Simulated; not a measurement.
# A breaking trace: apex to apex contact, between Au (111) faces with pyramids, part 4 of 6

Wanted: the geometry, energy and conductance at each step of a pull.

The experiment to be reproduced. At 4.2 K the conductance histogram of gold contacts is dominated by one sharp peak at 1 G0 (Thijssen et al., Phys. Rev. Lett. (2006), arXiv:cond-mat/0509376).

DFT PBE, plane waves, PAW; relaxation of a junction, electrodes held but for their tips (the session's first sound run).

So far, conductance of the junction (G₀): step 3 (the open system, displacement -1 Å) 1.09; step 5 (displacement -0.7 Å) 1.03; step 7 (displacement -0.4 Å) 0.993.

### 8. Relaxation of the scattering region, displacement -0.1 Å

This step: DFT PBE, plane waves, PAW; relaxation of a junction, electrodes held but for their tips.

The electrodes are moved to a displacement of -0.1 Å, starting from the last relaxed geometry, with the added length put in thirds behind each tip atom and into one gap between the tips; the free atoms then relax.

The cell differs from the one that the last finished run ended in (c 23.527 → 23.827 Å).

input.yaml reads:

```yaml
crystal:
  lattice:
    - [8.8246926292, 0.0, 0.0]
    - [4.4123463146, 7.6424079975, 0.0]
    - [0.0, 0.0, 23.8271530704]
  atoms:
    - { symbol: Au, position: [0.722222222, 0.722222222, 0.0] }
    - { symbol: Au, position: [0.722222222, 0.055555556, 0.0] }
    - { symbol: Au, position: [0.722222222, 0.388888889, 0.0] }
    - { symbol: Au, position: [0.055555556, 0.722222222, 0.0] }
    - { symbol: Au, position: [0.055555556, 0.055555556, 0.0] }
    - { symbol: Au, position: [0.055555556, 0.388888889, 0.0] }
    - { symbol: Au, position: [0.388888889, 0.722222222, 0.0] }
    - { symbol: Au, position: [0.388888889, 0.055555556, 0.0] }
    - { symbol: Au, position: [0.388888889, 0.388888889, 0.0] }
    - { symbol: Au, position: [0.833333333, 0.833333333, 0.100800004] }
    - { symbol: Au, position: [0.833333333, 0.166666667, 0.100800004] }
    - { symbol: Au, position: [0.833333333, 0.5, 0.100800004] }
    - { symbol: Au, position: [0.166666667, 0.833333333, 0.100800004] }
    - { symbol: Au, position: [0.166666667, 0.166666667, 0.100800004] }
    - { symbol: Au, position: [0.166666667, 0.5, 0.100800004] }
    - { symbol: Au, position: [0.5, 0.833333333, 0.100800004] }
    - { symbol: Au, position: [0.5, 0.166666667, 0.100800004] }
    - { symbol: Au, position: [0.5, 0.5, 0.100800004] }
    - { symbol: Au, position: [0.944444444, 0.944444444, 0.201600007] }
    - { symbol: Au, position: [0.944444444, 0.277777778, 0.201600007] }
    - { symbol: Au, position: [0.944444444, 0.611111111, 0.201600007] }
    - { symbol: Au, position: [0.277777778, 0.944444444, 0.201600007] }
    - { symbol: Au, position: [0.277777778, 0.277777778, 0.201600007] }
    - { symbol: Au, position: [0.277777778, 0.611111111, 0.201600007] }
    - { symbol: Au, position: [0.611111111, 0.944444444, 0.201600007] }
    - { symbol: Au, position: [0.611111111, 0.277777778, 0.201600007] }
    - { symbol: Au, position: [0.611111111, 0.611111111, 0.201600007] }
    - { symbol: Au, position: [0.389668325, 0.389668325, 0.295340302] }
    - { symbol: Au, position: [0.720663349, 0.389668325, 0.295340302] }
    - { symbol: Au, position: [0.389668325, 0.720663349, 0.295340302] }
    - { symbol: Au, position: [0.5, 0.5, 0.391732932] }
    - { symbol: Au, position: [0.5, 0.5, 0.507467064] }
    - { symbol: Au, position: [0.610331675, 0.610331675, 0.603859695] }
    - { symbol: Au, position: [0.279336651, 0.610331675, 0.603859695] }
    - { symbol: Au, position: [0.610331675, 0.279336651, 0.603859695] }
    - { symbol: Au, position: [0.388888889, 0.388888889, 0.697599989] }
    - { symbol: Au, position: [0.388888889, 0.722222222, 0.697599989] }
    - { symbol: Au, position: [0.388888889, 0.055555556, 0.697599989] }
    - { symbol: Au, position: [0.722222222, 0.388888889, 0.697599989] }
    - { symbol: Au, position: [0.722222222, 0.722222222, 0.697599989] }
    - { symbol: Au, position: [0.722222222, 0.055555556, 0.697599989] }
    - { symbol: Au, position: [0.055555556, 0.388888889, 0.697599989] }
    - { symbol: Au, position: [0.055555556, 0.722222222, 0.697599989] }
    - { symbol: Au, position: [0.055555556, 0.055555556, 0.697599989] }
    - { symbol: Au, position: [0.5, 0.5, 0.798399993] }
    - { symbol: Au, position: [0.5, 0.833333333, 0.798399993] }
    - { symbol: Au, position: [0.5, 0.166666667, 0.798399993] }
    - { symbol: Au, position: [0.833333333, 0.5, 0.798399993] }
    - { symbol: Au, position: [0.833333333, 0.833333333, 0.798399993] }
    - { symbol: Au, position: [0.833333333, 0.166666667, 0.798399993] }
    - { symbol: Au, position: [0.166666667, 0.5, 0.798399993] }
    - { symbol: Au, position: [0.166666667, 0.833333333, 0.798399993] }
    - { symbol: Au, position: [0.166666667, 0.166666667, 0.798399993] }
    - { symbol: Au, position: [0.611111111, 0.611111111, 0.899199996] }
    - { symbol: Au, position: [0.611111111, 0.944444444, 0.899199996] }
    - { symbol: Au, position: [0.611111111, 0.277777778, 0.899199996] }
    - { symbol: Au, position: [0.944444444, 0.611111111, 0.899199996] }
    - { symbol: Au, position: [0.944444444, 0.944444444, 0.899199996] }
    - { symbol: Au, position: [0.944444444, 0.277777778, 0.899199996] }
    - { symbol: Au, position: [0.277777778, 0.611111111, 0.899199996] }
    - { symbol: Au, position: [0.277777778, 0.944444444, 0.899199996] }
    - { symbol: Au, position: [0.277777778, 0.277777778, 0.899199996] }
kpoints:
  mp_grid: { grid: [2, 2, 1] }
scf:
  occupations: { method: fermi_dirac, width: 0.1 }
hamiltonian:
  xc: pbe
relax:
  constraints:
    - { sites: [0, 1, 2, 3, 4, 5, 6, 7, 8, 9, 10, 11, 12, 13, 14, 15, 16, 17, 18, 19, 20, 21, 22, 23, 24, 25, 26, 35, 36, 37, 38, 39, 40, 41, 42, 43, 44, 45, 46, 47, 48, 49, 50, 51, 52, 53, 54, 55, 56, 57, 58, 59, 60, 61] }
  f_tol: 0.06
  max_steps: 35
basis:
  ecutwfc: "350 eV"
```

Started as:

```console
$ dft run input.yaml --threads 8 --pin off --max-ram 20480MiB --backend cpu --events-out ev --progress --plain --runs-dir out
```

Numbers of over 12 decimals in the logs are rounded to 6 here.

Log:

```text
[...]
Crystal: 62 atoms, lattice volume = 1606.949 Å³
Basis set: ecut = 350 eV, 23983 PW (Γ), exchange–correlation on 108×108×300 points (8 copies of the dense FFT grid, shifted against one another)
Bands: 707, of which v1, the nominal top of the filled ones, is band 589 counted from 1 (588 counted from 0)
Symmetry: 12 space group operations
[...]
k-points: 2 of 4
[...]
- { symbol: Au, position: [0.055556, 0.388889, 1.935483796083344e-10] }
    - { symbol: Au, position: [0.388889, 0.722222, 1.935483796083344e-10] }
    - { symbol: Au, position: [0.388889, 0.055556, 1.935483796083344e-10] }
[...]
- { symbol: Au, position: [0.944444, 0.277778, 0.899200] }
    - { symbol: Au, position: [0.277778, 0.611111111, 0.899200] }
    - { symbol: Au, position: [0.277778, 0.944444, 0.899200] }
    - { symbol: Au, position: [0.277777778, 0.277778, 0.899200] }
[key lines of the parts left out:]
SCF converged after 6 iterations
Free energy (F): -815247.185974 eV
Fermi energy:    11.705663 eV
```

It took 60 s on 8 threads of Arm Neoverse V2, shared host; peak memory 6 GiB.

Step by step:

```csv
step,energy less that of the first step (eV),largest force component (eV/Å)
1,0.0000,0.1854
2,-0.0188,0.1015
3,-0.0252,0.0035
```

The run keeps the 12 symmetry operations that it works with, so distortions that break them were not tested.

The atoms that moved most (Å):

```
atom      dx      dy      dz  length
Au33  -0.019  -0.011  -0.027   0.035
Au34   0.019  -0.011  -0.027   0.035
Au35   0.000   0.022  -0.027   0.035
Au28   0.019   0.011   0.027   0.035
Au30   0.000  -0.022   0.027   0.035
Au29  -0.019   0.011   0.027   0.035
Au31   0.000   0.000   0.009   0.009
Au32   0.000   0.000  -0.009   0.009
```

The largest force component on a free atom ends at 0.003 eV/Å, under the limit of 0.06. 

### 9. The open system, displacement -0.1 Å

This step: DFT PBE, plane waves, PAW; transmission of a junction between electrodes.

The transmission is computed for this geometry in the same way.

input.yaml reads:

```yaml
crystal:
  lattice:
    - [8.8246926292, 0.0, 0.0]
    - [4.4123463146, 7.6424079975, 0.0]
    - [0.0, 0.0, 23.8271530704]
  atoms:
    - { symbol: Au, position: [0.722222222, 0.722222222, 2.0e-10] }
    - { symbol: Au, position: [0.722222222, 0.055555556, 2.0e-10] }
    - { symbol: Au, position: [0.722222222, 0.388888889, 2.0e-10] }
    - { symbol: Au, position: [0.055555556, 0.722222222, 2.0e-10] }
    - { symbol: Au, position: [0.0555555557, 0.0555555557, 2.0e-10] }
    - { symbol: Au, position: [0.0555555557, 0.3888888887, 2.0e-10] }
    - { symbol: Au, position: [0.388888889, 0.722222222, 2.0e-10] }
    - { symbol: Au, position: [0.3888888887, 0.0555555557, 2.0e-10] }
    - { symbol: Au, position: [0.388888889, 0.388888889, 2.0e-10] }
    - { symbol: Au, position: [0.8333333333, 0.8333333333, 0.1008000037] }
    - { symbol: Au, position: [0.833333333, 0.166666667, 0.1008000037] }
    - { symbol: Au, position: [0.833333333, 0.5, 0.1008000037] }
    - { symbol: Au, position: [0.166666667, 0.833333333, 0.1008000037] }
    - { symbol: Au, position: [0.1666666667, 0.1666666667, 0.1008000037] }
    - { symbol: Au, position: [0.166666667, 0.5, 0.1008000037] }
    - { symbol: Au, position: [0.5, 0.833333333, 0.1008000037] }
    - { symbol: Au, position: [0.5, 0.166666667, 0.1008000037] }
    - { symbol: Au, position: [0.5, 0.5, 0.1008000037] }
    - { symbol: Au, position: [0.9444444443, 0.9444444443, 0.2016000072] }
    - { symbol: Au, position: [0.944444444, 0.277777778, 0.2016000072] }
    - { symbol: Au, position: [0.9444444443, 0.6111111113, 0.2016000072] }
    - { symbol: Au, position: [0.277777778, 0.944444444, 0.2016000072] }
    - { symbol: Au, position: [0.277777778, 0.277777778, 0.2016000072] }
    - { symbol: Au, position: [0.277777778, 0.611111111, 0.2016000072] }
    - { symbol: Au, position: [0.6111111113, 0.9444444443, 0.2016000072] }
    - { symbol: Au, position: [0.611111111, 0.277777778, 0.2016000072] }
    - { symbol: Au, position: [0.611111111, 0.611111111, 0.2016000072] }
    - { symbol: Au, position: [0.3910802681, 0.3910802681, 0.2964802697] }
    - { symbol: Au, position: [0.7178394638, 0.3910802681, 0.2964802697] }
    - { symbol: Au, position: [0.3910802681, 0.7178394638, 0.2964802697] }
    - { symbol: Au, position: [0.5, 0.5, 0.3921274925] }
    - { symbol: Au, position: [0.5, 0.5, 0.5070725038] }
    - { symbol: Au, position: [0.6089197319, 0.6089197319, 0.6027197266] }
    - { symbol: Au, position: [0.2821605362, 0.6089197319, 0.6027197266] }
    - { symbol: Au, position: [0.6089197319, 0.2821605362, 0.6027197266] }
    - { symbol: Au, position: [0.388888889, 0.388888889, 0.6975999892] }
    - { symbol: Au, position: [0.388888889, 0.722222222, 0.6975999892] }
    - { symbol: Au, position: [0.3888888887, 0.0555555557, 0.6975999892] }
    - { symbol: Au, position: [0.722222222, 0.388888889, 0.6975999892] }
    - { symbol: Au, position: [0.722222222, 0.722222222, 0.6975999892] }
    - { symbol: Au, position: [0.722222222, 0.055555556, 0.6975999892] }
    - { symbol: Au, position: [0.0555555557, 0.3888888887, 0.6975999892] }
    - { symbol: Au, position: [0.055555556, 0.722222222, 0.6975999892] }
    - { symbol: Au, position: [0.0555555557, 0.0555555557, 0.6975999892] }
    - { symbol: Au, position: [0.5, 0.5, 0.7983999927] }
    - { symbol: Au, position: [0.5, 0.833333333, 0.7983999927] }
    - { symbol: Au, position: [0.5, 0.166666667, 0.7983999927] }
    - { symbol: Au, position: [0.833333333, 0.5, 0.7983999927] }
    - { symbol: Au, position: [0.8333333333, 0.8333333333, 0.7983999927] }
    - { symbol: Au, position: [0.833333333, 0.166666667, 0.7983999927] }
    - { symbol: Au, position: [0.166666667, 0.5, 0.7983999927] }
    - { symbol: Au, position: [0.166666667, 0.833333333, 0.7983999927] }
    - { symbol: Au, position: [0.1666666667, 0.1666666667, 0.7983999927] }
    - { symbol: Au, position: [0.611111111, 0.611111111, 0.8991999962] }
    - { symbol: Au, position: [0.6111111113, 0.9444444443, 0.8991999962] }
    - { symbol: Au, position: [0.611111111, 0.277777778, 0.8991999962] }
    - { symbol: Au, position: [0.9444444443, 0.6111111113, 0.8991999962] }
    - { symbol: Au, position: [0.9444444443, 0.9444444443, 0.8991999962] }
    - { symbol: Au, position: [0.944444444, 0.277777778, 0.8991999962] }
    - { symbol: Au, position: [0.277777778, 0.611111111, 0.8991999962] }
    - { symbol: Au, position: [0.277777778, 0.944444444, 0.8991999962] }
    - { symbol: Au, position: [0.277777778, 0.277777778, 0.8991999962] }
kpoints:
  mp_grid: { grid: [4, 4, 1] }
scf:
  occupations: { method: fermi_dirac, width: 0.1 }
hamiltonian:
  xc: pbe
output:
  transmission:
    leads: [[53, 0]]
    e_range: [-0.28, 0.28]
    de: 0.035
    kmesh: [4, 4]
  write_potential: true
  write_density: true
  volumetric_format: npy
```

Log:

```text
[...]
Crystal: 62 atoms, lattice volume = 1606.949 Å³
Basis set: ecut = 420 eV, 31501 PW (Γ)
Bands: 707, of which v1, the nominal top of the filled ones, is band 589 counted from 1 (588 counted from 0)
Symmetry: 12 space group operations
[...]
k-points: 4 of 16
[...]
--- Transmission ---
  basis      : 595 plane waves across, 35 finite elements along
  points     : 4, standing for a mesh of 4 x 4
[...]
filled         : 3.0 meV over the level at which it is neutral
    channels       : 7.687500e0 a spin
[...]
junction   : crystal 0 to crystal 0, -0.50 to 20.92 Å
    transmission   : 9.685366e-1 a spin
[...]
resistance     : 7.8539e-3 Ω µm² beyond half of each lead's own
[key lines of the parts left out:]
SCF converged after 8 iterations
Free energy (F): -815249.161335 eV
Fermi energy:    11.655341 eV
```

Elapsed: 16 min, on 8 threads; peak memory 13 GiB; 1.8 h of CPU time.

The conductance is 0.969 G₀. The conductance is 0.98 times that of the last run that gave one. The lead's Hamiltonian steps by 31.4 meV, which the program calls too much for a lead. The largest term of the program's error estimate is 15 %, from the k-mesh.

### 10. Relaxing the junction, displacement 0.3 Å

This step: DFT PBE, plane waves, PAW; relaxation of a junction, electrodes held but for their tips.

The electrodes are moved to a displacement of 0.3 Å, starting from the last relaxed geometry, with the added length put in thirds behind each tip atom and into one gap between the tips; the free atoms then relax.

The cell differs from the one that the last finished run ended in (c 23.827 → 24.227 Å).

input.yaml reads:

```yaml
crystal:
  lattice:
    - [8.8246926292, 0.0, 0.0]
    - [4.4123463146, 7.6424079975, 0.0]
    - [0.0, 0.0, 24.2271530704]
  atoms:
    - { symbol: Au, position: [0.722222222, 0.722222222, 0.0] }
    - { symbol: Au, position: [0.722222222, 0.055555556, 0.0] }
    - { symbol: Au, position: [0.722222222, 0.388888889, 0.0] }
    - { symbol: Au, position: [0.055555556, 0.722222222, 0.0] }
    - { symbol: Au, position: [0.055555556, 0.055555556, 0.0] }
    - { symbol: Au, position: [0.055555556, 0.388888889, 0.0] }
    - { symbol: Au, position: [0.388888889, 0.722222222, 0.0] }
    - { symbol: Au, position: [0.388888889, 0.055555556, 0.0] }
    - { symbol: Au, position: [0.388888889, 0.388888889, 0.0] }
    - { symbol: Au, position: [0.833333333, 0.833333333, 0.099135755] }
    - { symbol: Au, position: [0.833333333, 0.166666667, 0.099135755] }
    - { symbol: Au, position: [0.833333333, 0.5, 0.099135755] }
    - { symbol: Au, position: [0.166666667, 0.833333333, 0.099135755] }
    - { symbol: Au, position: [0.166666667, 0.166666667, 0.099135755] }
    - { symbol: Au, position: [0.166666667, 0.5, 0.099135755] }
    - { symbol: Au, position: [0.5, 0.833333333, 0.099135755] }
    - { symbol: Au, position: [0.5, 0.166666667, 0.099135755] }
    - { symbol: Au, position: [0.5, 0.5, 0.099135755] }
    - { symbol: Au, position: [0.944444444, 0.944444444, 0.19827151] }
    - { symbol: Au, position: [0.944444444, 0.277777778, 0.19827151] }
    - { symbol: Au, position: [0.944444444, 0.611111111, 0.19827151] }
    - { symbol: Au, position: [0.277777778, 0.944444444, 0.19827151] }
    - { symbol: Au, position: [0.277777778, 0.277777778, 0.19827151] }
    - { symbol: Au, position: [0.277777778, 0.611111111, 0.19827151] }
    - { symbol: Au, position: [0.611111111, 0.944444444, 0.19827151] }
    - { symbol: Au, position: [0.611111111, 0.277777778, 0.19827151] }
    - { symbol: Au, position: [0.611111111, 0.611111111, 0.19827151] }
    - { symbol: Au, position: [0.391080268, 0.391080268, 0.291585262] }
    - { symbol: Au, position: [0.717839464, 0.391080268, 0.291585262] }
    - { symbol: Au, position: [0.391080268, 0.717839464, 0.291585262] }
    - { symbol: Au, position: [0.5, 0.5, 0.391156777] }
    - { symbol: Au, position: [0.5, 0.5, 0.509707467] }
    - { symbol: Au, position: [0.608919732, 0.608919732, 0.609278983] }
    - { symbol: Au, position: [0.282160536, 0.608919732, 0.609278983] }
    - { symbol: Au, position: [0.608919732, 0.282160536, 0.609278983] }
    - { symbol: Au, position: [0.388888889, 0.388888889, 0.702592734] }
    - { symbol: Au, position: [0.388888889, 0.722222222, 0.702592734] }
    - { symbol: Au, position: [0.388888889, 0.055555556, 0.702592734] }
    - { symbol: Au, position: [0.722222222, 0.388888889, 0.702592734] }
    - { symbol: Au, position: [0.722222222, 0.722222222, 0.702592734] }
    - { symbol: Au, position: [0.722222222, 0.055555556, 0.702592734] }
    - { symbol: Au, position: [0.055555556, 0.388888889, 0.702592734] }
    - { symbol: Au, position: [0.055555556, 0.722222222, 0.702592734] }
    - { symbol: Au, position: [0.055555556, 0.055555556, 0.702592734] }
    - { symbol: Au, position: [0.5, 0.5, 0.80172849] }
    - { symbol: Au, position: [0.5, 0.833333333, 0.80172849] }
    - { symbol: Au, position: [0.5, 0.166666667, 0.80172849] }
    - { symbol: Au, position: [0.833333333, 0.5, 0.80172849] }
    - { symbol: Au, position: [0.833333333, 0.833333333, 0.80172849] }
    - { symbol: Au, position: [0.833333333, 0.166666667, 0.80172849] }
    - { symbol: Au, position: [0.166666667, 0.5, 0.80172849] }
    - { symbol: Au, position: [0.166666667, 0.833333333, 0.80172849] }
    - { symbol: Au, position: [0.166666667, 0.166666667, 0.80172849] }
    - { symbol: Au, position: [0.611111111, 0.611111111, 0.900864245] }
    - { symbol: Au, position: [0.611111111, 0.944444444, 0.900864245] }
    - { symbol: Au, position: [0.611111111, 0.277777778, 0.900864245] }
    - { symbol: Au, position: [0.944444444, 0.611111111, 0.900864245] }
    - { symbol: Au, position: [0.944444444, 0.944444444, 0.900864245] }
    - { symbol: Au, position: [0.944444444, 0.277777778, 0.900864245] }
    - { symbol: Au, position: [0.277777778, 0.611111111, 0.900864245] }
    - { symbol: Au, position: [0.277777778, 0.944444444, 0.900864245] }
    - { symbol: Au, position: [0.277777778, 0.277777778, 0.900864245] }
kpoints:
  mp_grid: { grid: [2, 2, 1] }
scf:
  occupations: { method: fermi_dirac, width: 0.1 }
hamiltonian:
  xc: pbe
relax:
  constraints:
    - { sites: [0, 1, 2, 3, 4, 5, 6, 7, 8, 9, 10, 11, 12, 13, 14, 15, 16, 17, 18, 19, 20, 21, 22, 23, 24, 25, 26, 35, 36, 37, 38, 39, 40, 41, 42, 43, 44, 45, 46, 47, 48, 49, 50, 51, 52, 53, 54, 55, 56, 57, 58, 59, 60, 61] }
  f_tol: 0.06
  max_steps: 35
basis:
  ecutwfc: "350 eV"
```

Log:

```text
[...]
Crystal: 62 atoms, lattice volume = 1633.925 Å³
Basis set: ecut = 350 eV, 24355 PW (Γ), exchange–correlation on 108×108×300 points (8 copies of the dense FFT grid, shifted against one another)
Bands: 707, of which v1, the nominal top of the filled ones, is band 589 counted from 1 (588 counted from 0)
Symmetry: 12 space group operations
[...]
k-points: 2 of 4
[...]
- { symbol: Au, position: [0.055556, 0.388889, -1.6129029709044396e-10] }
    - { symbol: Au, position: [0.388889, 0.722222222, -1.6129029709044396e-10] }
    - { symbol: Au, position: [0.388889, 0.055556, -1.6129029709044396e-10] }
[...]
- { symbol: Au, position: [0.944444, 0.277777778, 0.900864] }
    - { symbol: Au, position: [0.277777778, 0.611111, 0.900864] }
    - { symbol: Au, position: [0.277778, 0.944444, 0.900864] }
    - { symbol: Au, position: [0.277778, 0.277777778, 0.900864] }
[key lines of the parts left out:]
SCF converged after 6 iterations
Free energy (F): -815246.793857 eV
Fermi energy:    11.418231 eV
```

Elapsed: 38 s, on 8 threads; peak memory 6.1 GiB; 4.9 min of CPU time.

The largest force component on a free atom ends at 0.046 eV/Å, under the limit of 0.06. 

[end of part 4 of 6]

[Logs are printed without paths, hosts, clocks, repeated set-up lines and the standing remarks that a program may print on its own settings, such as how far it seeks lower states.]

[Hosts, paths, dates, database ids (printed as entryN), source tags and the programs' standing remarks are cut or masked in the printed files.]
